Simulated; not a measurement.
# A scaling study of G0W0 on AlPO4 (I-4), part 2 of 2

Aim: time one G0W0 calculation on AlPO4 (I-4) in larger cells, without symmetry and on fewer threads.

G0W0 on LDA, plane waves, PAW. Known limits of the many-body steps: not at the basis limit.

So far. Step 7 (8 threads, 4×4×4 mesh): Against the run with 4×4×4 mesh, 98 empty bands, screening to 60 eV, the gap moves by +0.000 eV. Step 8 (12 atoms (2×1×1 cells), 2×4×4 mesh): The gap on the mesh goes from 5.64 eV to 8.62 eV, a correction of +2.98 eV. Between the two edge states, bare exchange in place of the xc potential would open the gap by 10.29 eV, and correlation takes back 7.30 eV.

**9. 24 atoms (2×2×1 cells), 2×2×4 mesh**

input.yaml

```yaml
crystal:
  lattice:
    - [-5.0207123082, 5.0207123082, 7.3781615666]
    - [5.0207123082, -5.0207123082, 7.3781615666]
    - [2.5103561541, 2.5103561541, -3.6890807833]
  atoms:
    - { symbol: Al, position: [0.0, 0.0, 0.0] }
    - { symbol: P, position: [0.375, 0.125, 0.5] }
    - { symbol: O, position: [0.480989315, 0.29905587, 0.82492434] }
    - { symbol: O, position: [0.431472855, 0.019010685, 0.63613311] }
    - { symbol: O, position: [0.3865937, 0.068527145, 0.17507566] }
    - { symbol: O, position: [0.20094413, 0.1134063, 0.36386689] }
    - { symbol: Al, position: [0.0, 0.5, 0.0] }
    - { symbol: P, position: [0.375, 0.625, 0.5] }
    - { symbol: O, position: [0.480989315, 0.79905587, 0.82492434] }
    - { symbol: O, position: [0.431472855, 0.519010685, 0.63613311] }
    - { symbol: O, position: [0.3865937, 0.568527145, 0.17507566] }
    - { symbol: O, position: [0.20094413, 0.6134063, 0.36386689] }
    - { symbol: Al, position: [0.5, 0.0, 0.0] }
    - { symbol: P, position: [0.875, 0.125, 0.5] }
    - { symbol: O, position: [0.980989315, 0.29905587, 0.82492434] }
    - { symbol: O, position: [0.931472855, 0.019010685, 0.63613311] }
    - { symbol: O, position: [0.8865937, 0.068527145, 0.17507566] }
    - { symbol: O, position: [0.70094413, 0.1134063, 0.36386689] }
    - { symbol: Al, position: [0.5, 0.5, 0.0] }
    - { symbol: P, position: [0.875, 0.625, 0.5] }
    - { symbol: O, position: [0.980989315, 0.79905587, 0.82492434] }
    - { symbol: O, position: [0.931472855, 0.519010685, 0.63613311] }
    - { symbol: O, position: [0.8865937, 0.568527145, 0.17507566] }
    - { symbol: O, position: [0.70094413, 0.6134063, 0.36386689] }
kpoints:
  mp_grid: { grid: [2, 2, 4] }
hamiltonian:
  xc: lda
scf:
  occupations: { method: fixed }
gw:
  n_empty_bands: 392
  ecut_chi: 60.0
  qp_bands: [v1, c1]
  qp_kpoints: band_edges
  screening: { model: contour_deformation }
```

Command:

```console
$ dft run input.yaml --threads 16 --pin off --max-ram 36864MiB --backend cpu --events-out ev --progress --plain --runs-dir out
```

Numbers of over 12 decimals in the logs are rounded to 6 here.

Output:

```text
[...]
Crystal: 24 atoms, lattice volume = 371.971 Å³
Basis set: ecut = 420 eV, 7313 PW (Γ)
Bands: 88, of which v1, the nominal top of the filled ones, is band 64 counted from 1 (63 counted from 0)
Symmetry: 4 space group operations
[...]
k-points: 12 of 16 (time reversal used)
[...]
3    65      6.6348    -6.3491    -2.9856   -10.9565  0.8772     8.2717     8.2566  root
[...]
10    64      0.0290   -26.3667     4.3165   -20.5551  0.8144    -1.4858    -1.4662  root
    10    65      6.8560    -6.3194    -2.9520   -10.9052  0.8765     8.5052     8.4898  root
    11    64      0.0173   -26.5160     4.3317   -20.6955  0.8142    -1.4908    -1.4714  root
    11    65      7.7041    -6.5671    -3.0622   -11.3989  0.8725     9.4931     9.4737  root
[key lines of the parts left out:]
SCF converged after 8 iterations
Free energy (F): -13863.523250 eV
Fermi energy:    0.169722 eV
```

The job ended after 2.5 min (16 threads of Arm Neoverse V2, shared host; peak memory 11 GiB).

Numbers from this step:

* bands summed: 456
* RPA ε∞ on this mesh (eigenvalues): 2.103, 2.103, 2.113
* plane waves in the screening matrix: 405
* G0W0 gap on the mesh: 8.616 eV
* k of the valence top: 0, 0, 0
* k of the conduction bottom: 0, 0, 0
* starting gap on the mesh: 5.636 eV
* least direct G0W0 gap on the computed points: 8.616 eV

The gap on the mesh goes from 5.64 eV to 8.62 eV, a correction of +2.98 eV. Between the two edge states, bare exchange in place of the xc potential would open the gap by 10.29 eV, and correlation takes back 7.30 eV.

**10. 48 atoms (2×2×2 cells), 2×2×2 mesh**

input.yaml

```yaml
crystal:
  lattice:
    - [-5.0207123082, 5.0207123082, 7.3781615666]
    - [5.0207123082, -5.0207123082, 7.3781615666]
    - [5.0207123082, 5.0207123082, -7.3781615666]
  atoms:
    - { symbol: Al, position: [0.0, 0.0, 0.0] }
    - { symbol: P, position: [0.375, 0.125, 0.25] }
    - { symbol: O, position: [0.480989315, 0.29905587, 0.41246217] }
    - { symbol: O, position: [0.431472855, 0.019010685, 0.318066555] }
    - { symbol: O, position: [0.3865937, 0.068527145, 0.08753783] }
    - { symbol: O, position: [0.20094413, 0.1134063, 0.181933445] }
    - { symbol: Al, position: [0.0, 0.0, 0.5] }
    - { symbol: P, position: [0.375, 0.125, 0.75] }
    - { symbol: O, position: [0.480989315, 0.29905587, 0.91246217] }
    - { symbol: O, position: [0.431472855, 0.019010685, 0.818066555] }
    - { symbol: O, position: [0.3865937, 0.068527145, 0.58753783] }
    - { symbol: O, position: [0.20094413, 0.1134063, 0.681933445] }
    - { symbol: Al, position: [0.0, 0.5, 0.0] }
    - { symbol: P, position: [0.375, 0.625, 0.25] }
    - { symbol: O, position: [0.480989315, 0.79905587, 0.41246217] }
    - { symbol: O, position: [0.431472855, 0.519010685, 0.318066555] }
    - { symbol: O, position: [0.3865937, 0.568527145, 0.08753783] }
    - { symbol: O, position: [0.20094413, 0.6134063, 0.181933445] }
    - { symbol: Al, position: [0.0, 0.5, 0.5] }
    - { symbol: P, position: [0.375, 0.625, 0.75] }
    - { symbol: O, position: [0.480989315, 0.79905587, 0.91246217] }
    - { symbol: O, position: [0.431472855, 0.519010685, 0.818066555] }
    - { symbol: O, position: [0.3865937, 0.568527145, 0.58753783] }
    - { symbol: O, position: [0.20094413, 0.6134063, 0.681933445] }
    - { symbol: Al, position: [0.5, 0.0, 0.0] }
    - { symbol: P, position: [0.875, 0.125, 0.25] }
    - { symbol: O, position: [0.980989315, 0.29905587, 0.41246217] }
    - { symbol: O, position: [0.931472855, 0.019010685, 0.318066555] }
    - { symbol: O, position: [0.8865937, 0.068527145, 0.08753783] }
    - { symbol: O, position: [0.70094413, 0.1134063, 0.181933445] }
    - { symbol: Al, position: [0.5, 0.0, 0.5] }
    - { symbol: P, position: [0.875, 0.125, 0.75] }
    - { symbol: O, position: [0.980989315, 0.29905587, 0.91246217] }
    - { symbol: O, position: [0.931472855, 0.019010685, 0.818066555] }
    - { symbol: O, position: [0.8865937, 0.068527145, 0.58753783] }
    - { symbol: O, position: [0.70094413, 0.1134063, 0.681933445] }
    - { symbol: Al, position: [0.5, 0.5, 0.0] }
    - { symbol: P, position: [0.875, 0.625, 0.25] }
    - { symbol: O, position: [0.980989315, 0.79905587, 0.41246217] }
    - { symbol: O, position: [0.931472855, 0.519010685, 0.318066555] }
    - { symbol: O, position: [0.8865937, 0.568527145, 0.08753783] }
    - { symbol: O, position: [0.70094413, 0.6134063, 0.181933445] }
    - { symbol: Al, position: [0.5, 0.5, 0.5] }
    - { symbol: P, position: [0.875, 0.625, 0.75] }
    - { symbol: O, position: [0.980989315, 0.79905587, 0.91246217] }
    - { symbol: O, position: [0.931472855, 0.519010685, 0.818066555] }
    - { symbol: O, position: [0.8865937, 0.568527145, 0.58753783] }
    - { symbol: O, position: [0.70094413, 0.6134063, 0.681933445] }
kpoints:
  mp_grid: { grid: [2, 2, 2] }
hamiltonian:
  xc: lda
scf:
  occupations: { method: fixed }
gw:
  n_empty_bands: 784
  ecut_chi: 60.0
  qp_bands: [v1, c1]
  qp_kpoints: band_edges
  screening: { model: contour_deformation }
```

Output:

```text
[...]
Crystal: 48 atoms, lattice volume = 743.942 Å³
Basis set: ecut = 420 eV, 14565 PW (Γ)
Bands: 176, of which v1, the nominal top of the filled ones, is band 128 counted from 1 (127 counted from 0)
Symmetry: 32 space group operations
[...]
k-points: 4 of 8
[...]
1   128      0.0516   -26.5154     4.3256   -20.7079  0.8144    -1.4495    -1.4303  root
     1   129      6.9318    -6.4649    -2.9668   -11.0889  0.8757     8.6050     8.5890  root
     2   128      0.0942   -26.4288     4.3090   -20.6325  0.8147    -1.4123    -1.3930  root
     2   129      6.6348    -6.3491    -2.9856   -10.9565  0.8772     8.2717     8.2566  root
     3   128      0.0290   -26.3668     4.3165   -20.5551  0.8144    -1.4858    -1.4662  root
     3   129      6.8560    -6.3194    -2.9520   -10.9052  0.8765     8.5052     8.4898  root
[key lines of the parts left out:]
SCF converged after 7 iterations
Free energy (F): -27727.046501 eV
Fermi energy:    0.169717 eV
```

It took 2.7 min on 16 threads; peak memory 12 GiB.

Numbers from this step:

| Quantity | Value |
| --- | --- |
| bands summed | 912 |
| RPA ε∞ on this mesh (eigenvalues) | 2.103, 2.103, 2.113 |
| plane waves in the screening matrix | 789 |
| G0W0 gap on the mesh | 8.616 eV |
| k of the valence top | 0, 0, 0 |
| k of the conduction bottom | 0, 0, 0 |
| starting gap on the mesh | 5.636 eV |
| least direct G0W0 gap on the computed points | 8.616 eV |

The gap on the mesh goes from 5.64 eV to 8.62 eV, a correction of +2.98 eV. Between the two edge states, bare exchange in place of the xc potential would open the gap by 10.29 eV, and correlation takes back 7.30 eV.

**11. 96 atoms (4×2×2 cells), 1×2×2 mesh**

input.yaml

```yaml
crystal:
  lattice:
    - [-10.0414246164, 10.0414246164, 14.7563231332]
    - [5.0207123082, -5.0207123082, 7.3781615666]
    - [5.0207123082, 5.0207123082, -7.3781615666]
  atoms:
    - { symbol: Al, position: [0.0, 0.0, 0.0] }
    - { symbol: P, position: [0.1875, 0.125, 0.25] }
    - { symbol: O, position: [0.2404946575, 0.29905587, 0.41246217] }
    - { symbol: O, position: [0.2157364275, 0.019010685, 0.318066555] }
    - { symbol: O, position: [0.19329685, 0.068527145, 0.08753783] }
    - { symbol: O, position: [0.100472065, 0.1134063, 0.181933445] }
    - { symbol: Al, position: [0.0, 0.0, 0.5] }
    - { symbol: P, position: [0.1875, 0.125, 0.75] }
    - { symbol: O, position: [0.2404946575, 0.29905587, 0.91246217] }
    - { symbol: O, position: [0.2157364275, 0.019010685, 0.818066555] }
    - { symbol: O, position: [0.19329685, 0.068527145, 0.58753783] }
    - { symbol: O, position: [0.100472065, 0.1134063, 0.681933445] }
    - { symbol: Al, position: [0.0, 0.5, 0.0] }
    - { symbol: P, position: [0.1875, 0.625, 0.25] }
    - { symbol: O, position: [0.2404946575, 0.79905587, 0.41246217] }
    - { symbol: O, position: [0.2157364275, 0.519010685, 0.318066555] }
    - { symbol: O, position: [0.19329685, 0.568527145, 0.08753783] }
    - { symbol: O, position: [0.100472065, 0.6134063, 0.181933445] }
    - { symbol: Al, position: [0.0, 0.5, 0.5] }
    - { symbol: P, position: [0.1875, 0.625, 0.75] }
    - { symbol: O, position: [0.2404946575, 0.79905587, 0.91246217] }
    - { symbol: O, position: [0.2157364275, 0.519010685, 0.818066555] }
    - { symbol: O, position: [0.19329685, 0.568527145, 0.58753783] }
    - { symbol: O, position: [0.100472065, 0.6134063, 0.681933445] }
    - { symbol: Al, position: [0.25, 0.0, 0.0] }
    - { symbol: P, position: [0.4375, 0.125, 0.25] }
    - { symbol: O, position: [0.4904946575, 0.29905587, 0.41246217] }
    - { symbol: O, position: [0.4657364275, 0.019010685, 0.318066555] }
    - { symbol: O, position: [0.44329685, 0.068527145, 0.08753783] }
    - { symbol: O, position: [0.350472065, 0.1134063, 0.181933445] }
[... 60 atom lines left out ...]
    - { symbol: Al, position: [0.75, 0.5, 0.5] }
    - { symbol: P, position: [0.9375, 0.625, 0.75] }
    - { symbol: O, position: [0.9904946575, 0.79905587, 0.91246217] }
    - { symbol: O, position: [0.9657364275, 0.519010685, 0.818066555] }
    - { symbol: O, position: [0.94329685, 0.568527145, 0.58753783] }
    - { symbol: O, position: [0.850472065, 0.6134063, 0.681933445] }
kpoints:
  mp_grid: { grid: [1, 2, 2] }
hamiltonian:
  xc: lda
scf:
  occupations: { method: fixed }
gw:
  n_empty_bands: 1568
  ecut_chi: 60.0
  qp_bands: [v1, c1]
  qp_kpoints: band_edges
  screening: { model: contour_deformation }
```

Output:

```text
[...]
Crystal: 96 atoms, lattice volume = 1487.883 Å³
Basis set: ecut = 420 eV, 29085 PW (Γ)
Bands: 352, of which v1, the nominal top of the filled ones, is band 256 counted from 1 (255 counted from 0)
Symmetry: 16 space group operations
[...]
k-points: 4
[...]
1   257      6.6348    -6.3491    -2.9856   -10.9565  0.8772     8.2716     8.2566  root *
     2   256      0.0942   -26.4287     4.3090   -20.6325  0.8147    -1.4124    -1.3931  root *
     2   257      6.6348    -6.3491    -2.9856   -10.9565  0.8772     8.2716     8.2566  root *
     3   256      0.0942   -26.4288     4.3089   -20.6325  0.8147    -1.4124    -1.3931  root
     3   257      6.6348    -6.3491    -2.9856   -10.9565  0.8772     8.2716     8.2566  root
[key lines of the parts left out:]
SCF converged after 8 iterations
Free energy (F): -55454.093002 eV
Fermi energy:    0.169737 eV
```

It took 25 min on 16 threads; peak memory 26 GiB.

Numbers from this step:

```
bands summed                                 : 1824
RPA ε∞ on this mesh (eigenvalues)            : 2.103, 2.103, 2.113
plane waves in the screening matrix          : 1575
G0W0 gap on the mesh                         : 8.616 eV
k of the valence top                         : 0, 0, 0
k of the conduction bottom                   : 0, 0, 0
starting gap on the mesh                     : 5.636 eV
least direct G0W0 gap on the computed points : 8.616 eV
```

The gap on the mesh goes from 5.64 eV to 8.62 eV, a correction of +2.98 eV. Between the two edge states, bare exchange in place of the xc potential would open the gap by 10.29 eV, and correlation takes back 7.30 eV.

**12. The runs together**

A supercell on the folded mesh samples the same points as the primitive cell, so the gap should stay. Times are wall times on shared hardware, named with each run.

| run | mesh | irreducible k | bands | screening plane waves | threads | gap (eV) | time | CPU time | host memory (GiB) |
| --- | --- | --- | --- | --- | --- | --- | --- | --- | --- |
| 6 atoms (1×1×1 cells) | 4×4×4 | 14 | 114 | 113 | 16 | 8.616 | 9 s | 99 s | 1.1 |
| no symmetry | 4×4×4 | 36 | 114 | 113 | 16 | 8.616 | 30 s | 5.5 min | 1.4 |
| 1 thread | 4×4×4 | 14 | 114 | 113 | 1 | 8.616 | 72 s | 72 s | 0.36 |
| 2 threads | 4×4×4 | 14 | 114 | 113 | 2 | 8.616 | 38 s | 73 s | 0.42 |
| 4 threads | 4×4×4 | 14 | 114 | 113 | 4 | 8.616 | 22 s | 77 s | 0.55 |
| 8 threads | 4×4×4 | 14 | 114 | 113 | 8 | 8.616 | 14 s | 85 s | 0.79 |
| 12 atoms (2×1×1 cells) | 2×4×4 | 20 | 228 | 209 | 16 | 8.616 | 52 s | 12 min | 4.2 |
| 24 atoms (2×2×1 cells) | 2×2×4 | 12 | 456 | 405 | 16 | 8.616 | 2.5 min | 35 min | 11 |
| 48 atoms (2×2×2 cells) | 2×2×2 | 4 | 912 | 789 | 16 | 8.616 | 2.7 min | 38 min | 12 |
| 96 atoms (4×2×2 cells) | 1×2×2 | 4 | 1824 | 1575 | 16 | 8.616 | 25 min | 5.6 h | 26 |

**13. What came out**

* 6 atoms (1×1×1 cells): 9 s, gap 8.62 eV
* no symmetry: 30 s, gap 8.62 eV
* 1 thread: 72 s, gap 8.62 eV
* 2 threads: 38 s, gap 8.62 eV
* 4 threads: 22 s, gap 8.62 eV
* 8 threads: 14 s, gap 8.62 eV
* 12 atoms (2×1×1 cells): 52 s, gap 8.62 eV
* 24 atoms (2×2×1 cells): 2.5 min, gap 8.62 eV
* 48 atoms (2×2×2 cells): 2.7 min, gap 8.62 eV
* 96 atoms (4×2×2 cells): 25 min, gap 8.62 eV

What this shows: From 6 to 96 atoms the gap stays within 0.000 eV, while the time grows 166-fold. Over the last step it grows as about the power 3.2 of the size; fewer k points offset part of the fourth-power cost of the screening. Without symmetry the mesh holds 36 points in place of 14, the run takes 3.3 times as long and the gap changes by +0.000 eV. Going from 1 to 16 threads speeds the run 8.0-fold, an efficiency of about 50 %. The host was shared, so single times are good to a factor of about two.

[Paths, hosts, dates, memory and timing lines, banners, echoed tables and standing remarks are left out of the program output.]

[Logs are printed without paths, hosts, clocks, repeated set-up lines and the standing remarks that a program may print on its own settings, such as how far it seeks lower states.]

[Runs of the session that timed out or met a known fault of the program may be left out.]

[Cells called generated may have been cut or substituted from an entry of the Crystallography Open Database or the Materials Project.]

[Hosts, paths, dates, database ids (printed as entryN), source tags and the programs' standing remarks are cut or masked in the printed files.]
